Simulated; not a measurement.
# Na2WO4 (Fd-3m): the host for defect calculations, part 3 of 3

Aim: the runs on the perfect crystal Na2WO4 (Fd-3m) that a defect calculation needs first.

Plane-wave PAW DFT, LDA; relaxation of the host's cell and atoms (the session's first sound run).

So far: Starting point; Host cell relaxation; Primitive cell on a dense mesh; Self-consistent run; Defect free supercell relaxed from its symmetric sites.

## Step 6: Defect free supercell relaxed from displaced atoms

This step: plane-wave PAW DFT, LDA; relaxation of the defect-free supercell from random displacements, a test of the host's stability.

File pristine.rattled/input.yaml:

```yaml
crystal:
  lattice:
    - [8.9320185461, 0.0, 0.0]
    - [0.0, 8.9320185461, 0.0]
    - [0.0, 0.0, 8.9320185461]
  atoms:
    - { symbol: Na, position: [0.125, 0.375, 0.375] }
    - { symbol: Na, position: [0.125, 0.875, 0.875] }
    - { symbol: Na, position: [0.625, 0.375, 0.875] }
    - { symbol: Na, position: [0.625, 0.875, 0.375] }
    - { symbol: Na, position: [0.375, 0.125, 0.375] }
    - { symbol: Na, position: [0.375, 0.625, 0.875] }
    - { symbol: Na, position: [0.875, 0.125, 0.875] }
    - { symbol: Na, position: [0.875, 0.625, 0.375] }
    - { symbol: Na, position: [0.375, 0.375, 0.125] }
    - { symbol: Na, position: [0.375, 0.875, 0.625] }
    - { symbol: Na, position: [0.875, 0.375, 0.625] }
    - { symbol: Na, position: [0.875, 0.875, 0.125] }
    - { symbol: Na, position: [0.125, 0.125, 0.125] }
    - { symbol: Na, position: [0.125, 0.625, 0.625] }
    - { symbol: Na, position: [0.625, 0.125, 0.625] }
    - { symbol: Na, position: [0.625, 0.625, 0.125] }
    - { symbol: W, position: [0.25, 0.25, 0.75] }
    - { symbol: W, position: [0.25, 0.75, 0.25] }
    - { symbol: W, position: [0.75, 0.25, 0.25] }
    - { symbol: W, position: [0.75, 0.75, 0.75] }
    - { symbol: W, position: [0.0, 0.0, 0.5] }
    - { symbol: W, position: [0.0, 0.5, 0.0] }
    - { symbol: W, position: [0.5, 0.0, 0.0] }
    - { symbol: W, position: [0.5, 0.5, 0.5] }
    - { symbol: O, position: [0.3649192076, 0.1350807924, 0.6350807924] }
    - { symbol: O, position: [0.3649192076, 0.6350807924, 0.1350807924] }
    - { symbol: O, position: [0.8649192076, 0.1350807924, 0.1350807924] }
    - { symbol: O, position: [0.8649192076, 0.6350807924, 0.6350807924] }
    - { symbol: O, position: [0.1350807924, 0.3649192076, 0.6350807924] }
    - { symbol: O, position: [0.1350807924, 0.8649192076, 0.1350807924] }
    - { symbol: O, position: [0.6350807924, 0.3649192076, 0.1350807924] }
    - { symbol: O, position: [0.6350807924, 0.8649192076, 0.6350807924] }
    - { symbol: O, position: [0.1350807924, 0.1350807924, 0.8649192076] }
    - { symbol: O, position: [0.1350807924, 0.6350807924, 0.3649192076] }
    - { symbol: O, position: [0.6350807924, 0.1350807924, 0.3649192076] }
    - { symbol: O, position: [0.6350807924, 0.6350807924, 0.8649192076] }
    - { symbol: O, position: [0.3649192076, 0.3649192076, 0.8649192076] }
    - { symbol: O, position: [0.3649192076, 0.8649192076, 0.3649192076] }
    - { symbol: O, position: [0.8649192076, 0.3649192076, 0.3649192076] }
    - { symbol: O, position: [0.8649192076, 0.8649192076, 0.8649192076] }
    - { symbol: O, position: [0.3850807924, 0.1149192076, 0.1149192076] }
    - { symbol: O, position: [0.3850807924, 0.6149192076, 0.6149192076] }
    - { symbol: O, position: [0.8850807924, 0.1149192076, 0.6149192076] }
    - { symbol: O, position: [0.8850807924, 0.6149192076, 0.1149192076] }
    - { symbol: O, position: [0.1149192076, 0.3850807924, 0.1149192076] }
    - { symbol: O, position: [0.1149192076, 0.8850807924, 0.6149192076] }
    - { symbol: O, position: [0.6149192076, 0.3850807924, 0.6149192076] }
    - { symbol: O, position: [0.6149192076, 0.8850807924, 0.1149192076] }
    - { symbol: O, position: [0.1149192076, 0.1149192076, 0.3850807924] }
    - { symbol: O, position: [0.1149192076, 0.6149192076, 0.8850807924] }
    - { symbol: O, position: [0.6149192076, 0.1149192076, 0.8850807924] }
    - { symbol: O, position: [0.6149192076, 0.6149192076, 0.3850807924] }
    - { symbol: O, position: [0.3850807924, 0.3850807924, 0.3850807924] }
    - { symbol: O, position: [0.3850807924, 0.8850807924, 0.8850807924] }
    - { symbol: O, position: [0.8850807924, 0.3850807924, 0.8850807924] }
    - { symbol: O, position: [0.8850807924, 0.8850807924, 0.3850807924] }
basis:
  ecutwfc: 420
  xc_grid: 2
hamiltonian:
  xc: lda
kpoints:
  mp_grid: { grid: [1, 1, 1] }
scf:
  occupations: { method: fermi_dirac, width: 0.01 }
  max_iter: 80
output:
  forces: true
relax:
  f_tol: 0.01
  max_steps: 120
  random_displacement: { amplitude: 0.08, seed: 57 }
checkpoint:
  write: "../pristine.rattled.run"
  compress: false
  write_wavefunctions: false
  write_every: 100000
```

Run with:

```console
$ dft run input.yaml --threads 4 --pin off --max-ram 7536MiB --backend cpu --events-out ev --progress --plain --runs-dir out
```

Numbers of over 12 decimals in the logs are rounded to 6 here.

The program printed:

```text
[...]
Crystal: 56 atoms, lattice volume = 712.605 Å³
Basis set: ecut = 420 eV, 13949 PW (Γ), exchange–correlation on 120×120×120 points (8 copies of the dense FFT grid, shifted against one another)
Bands: 280, of which v1, the nominal top of the filled ones, is band 224 counted from 1 (223 counted from 0)
Symmetry: 1 space group operations
k-points: 1
[...]
SCF iter   1: F=—  HF=-122310.050425 eV  |F-HF|=—  |Δ(HF+E_count)|=         —  Δρ=1.90e-2  dr2=2.69e0  ethr=1.77e-3  ⟨swp⟩=6.0  Hψ=951  notcnv=0  defer=38
[...]
SCF iter   9: F=-122309.438705 eV  HF=-122309.438706 eV  |F-HF|=1.05e-6  |Δ(HF+E_count)|=   1.49e-7  Δρ=1.31e-5  dr2=1.28e-6  ethr=5.58e-10  ⟨swp⟩=4.0  Hψ=764  notcnv=0
SCF 1 converged in 9 iterations: F = -122309.438705 eV  dr2 = 1.28e-6
[...]
relax step   1: F+E_penalty+E_count = -122309.43870454 eV  Δ(F+E_penalty+E_count) = +0.000e0 eV  max|allowed force component| = 7.680e0 eV/Å  Δτ_max = 0.0000 Å  (9 SCF iters, dr2 threshold 2.50e-6 eV, accepted)
[...]
relax step   2: F+E_penalty+E_count = -122312.47419032 eV  Δ(F+E_penalty+E_count) = -3.035e0 eV  max|allowed force component| = 1.170e0 eV/Å  Δτ_max = 0.1467 Å  (7 SCF iters, dr2 threshold 1.00e-4 eV, accepted)
relax step   3: F+E_penalty+E_count = -122312.79765289 eV  Δ(F+E_penalty+E_count) = -3.235e-1 eV  max|allowed force component| = 9.282e-3 eV/Å  Δτ_max = 0.0862 Å  (7 SCF iters, dr2 threshold 8.55e-5 eV, accepted)
[...]
SCF iter   4: F=-122312.797655 eV  HF=-122312.797655 eV  |F-HF|=1.93e-8  |Δ(HF+E_count)|=   7.85e-8  Δρ=1.84e-6  dr2=2.66e-8  ethr=2.23e-11  ⟨swp⟩=3.0  Hψ=914  notcnv=0
SCF 4 converged in 4 iterations: F = -122312.797655 eV  dr2 = 2.66e-8
relax step   4: F+E_penalty+E_count = -122312.79765450 eV  Δ(F+E_penalty+E_count) = -1.611e-6 eV  max|allowed force component| = 8.801e-3 eV/Å  Δτ_max = 0.0000 Å  (4 SCF iters, accepted)
SCF converged after 4 iterations
Free energy (F): -122312.797655 eV
[...]
Internal energy: -122312.797655 eV  (E = F + TS)
E sigma→0 (E₀):  -122312.797655 eV
Fermi energy:    7.242377 eV
[...]
--- Forces (eV/Å), atoms counted from 1 ---
  atom   1  Na     0.00028244     0.00253374    -0.00671922
  atom   2  Na    -0.00133927    -0.00488326     0.00018628
  atom   3  Na     0.00151362    -0.00178068    -0.00380160
  atom   4  Na    -0.00518655    -0.00880130     0.00017950
  atom   5  Na    -0.00204824     0.00310761    -0.00306665
  atom   6  Na    -0.00317198     0.00036548    -0.00391370
  atom   7  Na    -0.00069820    -0.00214794    -0.00626691
  atom   8  Na    -0.00097236     0.00558266    -0.00219882
  atom   9  Na    -0.00388647    -0.00293495    -0.00255408
  atom  10  Na    -0.00217321     0.00435444    -0.00044820
  atom  11  Na    -0.00133727     0.00256295    -0.00007760
  atom  12  Na    -0.00355048     0.00632405     0.00629672
  atom  13  Na    -0.00071340    -0.00243164    -0.00313501
  atom  14  Na     0.00173077     0.00292826    -0.00349780
  atom  15  Na     0.00247545     0.00316726    -0.00126382
  atom  16  Na     0.00315541    -0.00215229    -0.00072055
  atom  17  W     -0.00074194    -0.00176230     0.00448484
  atom  18  W     -0.00291479    -0.00097567     0.00129498
  atom  19  W     -0.00362457     0.00276386     0.00448467
  atom  20  W      0.00174088     0.00019541     0.00061660
  atom  21  W     -0.00105329     0.00418841    -0.00049064
  atom  22  W     -0.00293899    -0.00075206    -0.00314008
  atom  23  W     -0.00193805    -0.00201871     0.00176159
  atom  24  W      0.00558943     0.00122680     0.00024041
  atom  25  O      0.00499169     0.00008898     0.00265583
  atom  26  O     -0.00494682    -0.00170682    -0.00112452
  atom  27  O     -0.00048343     0.00246288     0.00477264
  atom  28  O      0.00580291     0.00040121    -0.00081375
  atom  29  O      0.00267447     0.00023622     0.00278183
  atom  30  O     -0.00401259    -0.00217113     0.00065205
  atom  31  O     -0.00215056     0.00070605     0.00161016
  atom  32  O      0.00097591    -0.00103226     0.00089643
  atom  33  O      0.00034618     0.00172357     0.00376244
  atom  34  O     -0.00143816    -0.00012956     0.00121127
  atom  35  O      0.00005383    -0.00098960     0.00249778
  atom  36  O      0.00135295    -0.00117611     0.00263307
  atom  37  O      0.00229463    -0.00052716     0.00064320
  atom  38  O     -0.00143077    -0.00185057     0.00135272
  atom  39  O      0.00206231     0.00048117     0.00242279
  atom  40  O      0.00242501    -0.00129821    -0.00399341
[...]
atom  45  O      0.00266611    -0.00154028    -0.00094678
  atom  46  O      0.00074315     0.00189773    -0.00186308
  atom  47  O      0.00248794     0.00230328    -0.00070861
  atom  48  O      0.00300585    -0.00487374     0.00410446
  atom  49  O      0.00050357     0.00474302    -0.00158145
  atom  50  O     -0.00211130    -0.00044624    -0.00307489
  atom  51  O      0.00097209    -0.00521427     0.00499320
  atom  52  O      0.00457531     0.00458909     0.00110410
  atom  53  O      0.00181503    -0.00133149     0.00330421
  atom  54  O     -0.00287060    -0.00110086    -0.00254687
  atom  55  O     -0.00025351    -0.00152789    -0.00479773
  atom  56  O      0.00654099     0.00300430     0.00160288
  max |Σ_I F_I| component: 6.22e-5 eV/Å
--- Relaxed structure (4 steps of the walk, 4 accepted, 0 SCFs on fresh bases) ---
  F+E_penalty+E_count = -122312.79765450 eV   max|allowed force component| = 8.801e-3 eV/Å
  atoms:
    - { symbol: Na, position: [0.125376, 0.374963, 0.376160] }
    - { symbol: Na, position: [0.125483, 0.875475, 0.875828] }
    - { symbol: Na, position: [0.625249, 0.375461, 0.875885] }
    - { symbol: Na, position: [0.625695, 0.875434, 0.375689] }
    - { symbol: Na, position: [0.375465, 0.125076, 0.375820] }
    - { symbol: Na, position: [0.375413, 0.625362, 0.876036] }
    - { symbol: Na, position: [0.875297, 0.125315, 0.876009] }
    - { symbol: Na, position: [0.875414, 0.624822, 0.376061] }
    - { symbol: Na, position: [0.375579, 0.375435, 0.125960] }
    - { symbol: Na, position: [0.375375, 0.874971, 0.625771] }
    - { symbol: Na, position: [0.875164, 0.374882, 0.625942] }
    - { symbol: Na, position: [0.875773, 0.874927, 0.125660] }
    - { symbol: Na, position: [0.125526, 0.125371, 0.125945] }
    - { symbol: Na, position: [0.125183, 0.624975, 0.626164] }
    - { symbol: Na, position: [0.625168, 0.125074, 0.625775] }
    - { symbol: Na, position: [0.625455, 0.625473, 0.125924] }
    - { symbol: W, position: [0.250139, 0.250246, 0.750725] }
    - { symbol: W, position: [0.250719, 0.750302, 0.250862] }
    - { symbol: W, position: [0.750544, 0.250092, 0.250672] }
    - { symbol: W, position: [0.750213, 0.750201, 0.750862] }
    - { symbol: W, position: [0.000335, -0.000233, 0.500846] }
    - { symbol: W, position: [0.000464, 0.500342, 0.001177] }
    - { symbol: W, position: [0.500477, 0.000586, 0.000642] }
    - { symbol: W, position: [0.500171, 0.500080, 0.500858] }
    - { symbol: O, position: [0.364927, 0.135288, 0.635783] }
    - { symbol: O, position: [0.365692, 0.635425, 0.136003] }
    - { symbol: O, position: [0.865418, 0.135104, 0.135813] }
    - { symbol: O, position: [0.864982, 0.635085, 0.636057] }
    - { symbol: O, position: [0.135123, 0.365107, 0.635879] }
    - { symbol: O, position: [0.135915, 0.865242, 0.135907] }
    - { symbol: O, position: [0.635735, 0.365118, 0.135812] }
    - { symbol: O, position: [0.635410, 0.865111, 0.635871] }
    - { symbol: O, position: [0.135302, 0.135330, 0.865660] }
    - { symbol: O, position: [0.135768, 0.635408, 0.365719] }
    - { symbol: O, position: [0.635517, 0.135335, 0.365572] }
    - { symbol: O, position: [0.635248, 0.635414, 0.865797] }
    - { symbol: O, position: [0.365002, 0.365173, 0.865631] }
    - { symbol: O, position: [0.365628, 0.865209, 0.365744] }
    - { symbol: O, position: [0.865395, 0.364907, 0.365695] }
    - { symbol: O, position: [0.865163, 0.865070, 0.865753] }
    - { symbol: O, position: [0.385565, 0.115380, 0.115639] }
    - { symbol: O, position: [0.385373, 0.615058, 0.615790] }
    - { symbol: O, position: [0.885497, 0.114802, 0.615661] }
    - { symbol: O, position: [0.885511, 0.615182, 0.116097] }
    - { symbol: O, position: [0.115322, 0.385396, 0.116059] }
    - { symbol: O, position: [0.115175, 0.884889, 0.615838] }
    - { symbol: O, position: [0.615037, 0.385120, 0.615746] }
    - { symbol: O, position: [0.615468, 0.885740, 0.115470] }
    - { symbol: O, position: [0.115304, 0.114619, 0.385991] }
    - { symbol: O, position: [0.115390, 0.615288, 0.886343] }
    - { symbol: O, position: [0.615222, 0.115561, 0.885628] }
    - { symbol: O, position: [0.615094, 0.614917, 0.385944] }
    - { symbol: O, position: [0.385260, 0.385222, 0.385915] }
    - { symbol: O, position: [0.385610, 0.885556, 0.885858] }
    - { symbol: O, position: [0.885553, 0.385500, 0.886240] }
    - { symbol: O, position: [0.885382, 0.884927, 0.385904] }
```

Run time: 9.1 s. Hardware: 4 threads of Intel Xeon Platinum 8488C (Sapphire Rapids), shared host; peak memory 0.91 GiB; 31 s of CPU time.

Step by step:

```tsv
step	energy less that of the first step (eV)	largest force component (eV/Å)
1	0.0000	7.6799
2	-3.0355	1.1700
3	-3.3589	0.0093
4	-3.3590	0.0088
```

The relaxation ends 60 meV an atom lower than the displaced start, with a largest force component of 0.0088 eV/Å.

## Step 7: Results

| Quantity | Value |
| --- | --- |
| primitive cell vectors, lengths | 6.316, 6.316, 6.316 Å |
| supercell relaxed in its symmetry less the displaced and relaxed one | 0.000 eV |
| energy an atom at the zone centre alone less that on the dense mesh | 0.003 eV |

**Reading.** Step 2: The cell shrank by 4.6 % in volume. Step 2: From the first step to the last the energy fell by 0.107 eV, across changes of basis, and the largest move was 0.012 Å (O14 and 7 other atoms alike). Step 6: The energy fell by 3.359 eV from the randomly displaced start; against the sites as typed, O48 ends farthest off, by 0.01 Å, once the mean shift is taken out. The displaced cell ends within 0.01 eV of the symmetric one relaxed in its symmetry, so no lower structure shows in this supercell. All at zero temperature.

[Logs are printed without paths, hosts, clocks, repeated set-up lines and the standing remarks that a program may print on its own settings, such as how far it seeks lower states.]

[Hosts, paths, dates, database ids (printed as entryN), source tags and the programs' standing remarks are cut or masked in the printed files.]

[Runs of the host that timed out are not shown.]

[For some hosts the program warned that the k-mesh of the response run may be too coarse for force constants and the static dielectric constant; such warnings are not always shown.]
